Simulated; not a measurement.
Consider BaMoO3 (Pm-3m).

The structure is cubic, space group Pm-3m (No. 221). The conventional cell has a = 4.048 Å, b = 4.048 Å, c = 4.048 Å, α = 90.00°, β = 90.00°, γ = 90.00°. Nearest to Ba lie 12 O at 2.86 Å. Mo has 6 O at 2.02 Å nearest. O has 2 Mo at 2.02 Å and 4 Ba at 2.86 Å nearest. Farther neighbours and most contacts between anions are not listed.

```xyz
5
Lattice="0.0000 -4.0484 0.0000 -4.0484 0.0000 0.0000 0.0000 0.0000 -4.0484" Properties=species:S:1:pos:R:3 pbc="T T T"
Ba   -2.0242   -2.0242   -2.0242
Mo    0.0000    0.0000    0.0000
O    -2.0242    0.0000    0.0000
O     0.0000    0.0000   -2.0242
O     0.0000   -2.0242    0.0000
```

The cell and positions are those that the Materials Project relaxed with its own functionals (PBE, PBE+U or r2SCAN), kept fixed. The program's search for lower electronic states was switched off, so nothing shows that the state found is the lowest. Spin-orbit coupling is left out unless a run names it. PAW set soft_2, made with PBE.

A constrained-RPA run (non-magnetic LDA; Mo t2g, bands v1 to c2, 6×6×6 mesh, medium accuracy) builds 3 functions on bands 3.6 eV wide, with 2.0 electrons in the window. The bare on-site interaction is 11.5 eV and the bare J 0.40 eV.

Q: Estimate U, U′ and J.

On the Mo t2g shell, U = 2.84 eV (25 % of the bare value), U′ = 2.24 eV, J = 0.28 eV.

The parent state is non-magnetic and the interaction static (zero frequency); U depends on the window and the orbitals, so it belongs to this model alone.

Measured cost: 5.8 min on 4 threads of Arm Neoverse N1, shared host (SCF and constrained RPA, LDA, BaMoO3, 5 atoms, k-mesh 6×6×6, cutoff 420 eV, screening k-mesh 6×6×6).

[Paths, hosts, dates, memory and timing lines, banners, echoed tables and standing remarks are left out of the program output.]

[Logs are printed without paths, hosts, clocks, repeated set-up lines and the standing remarks that a program may print on its own settings, such as how far it seeks lower states.]

[Runs of the session that timed out or met a known fault of the program may be left out.]

[Hosts, paths, dates, database ids (printed as entryN), source tags and the programs' standing remarks are cut or masked in the printed files.]
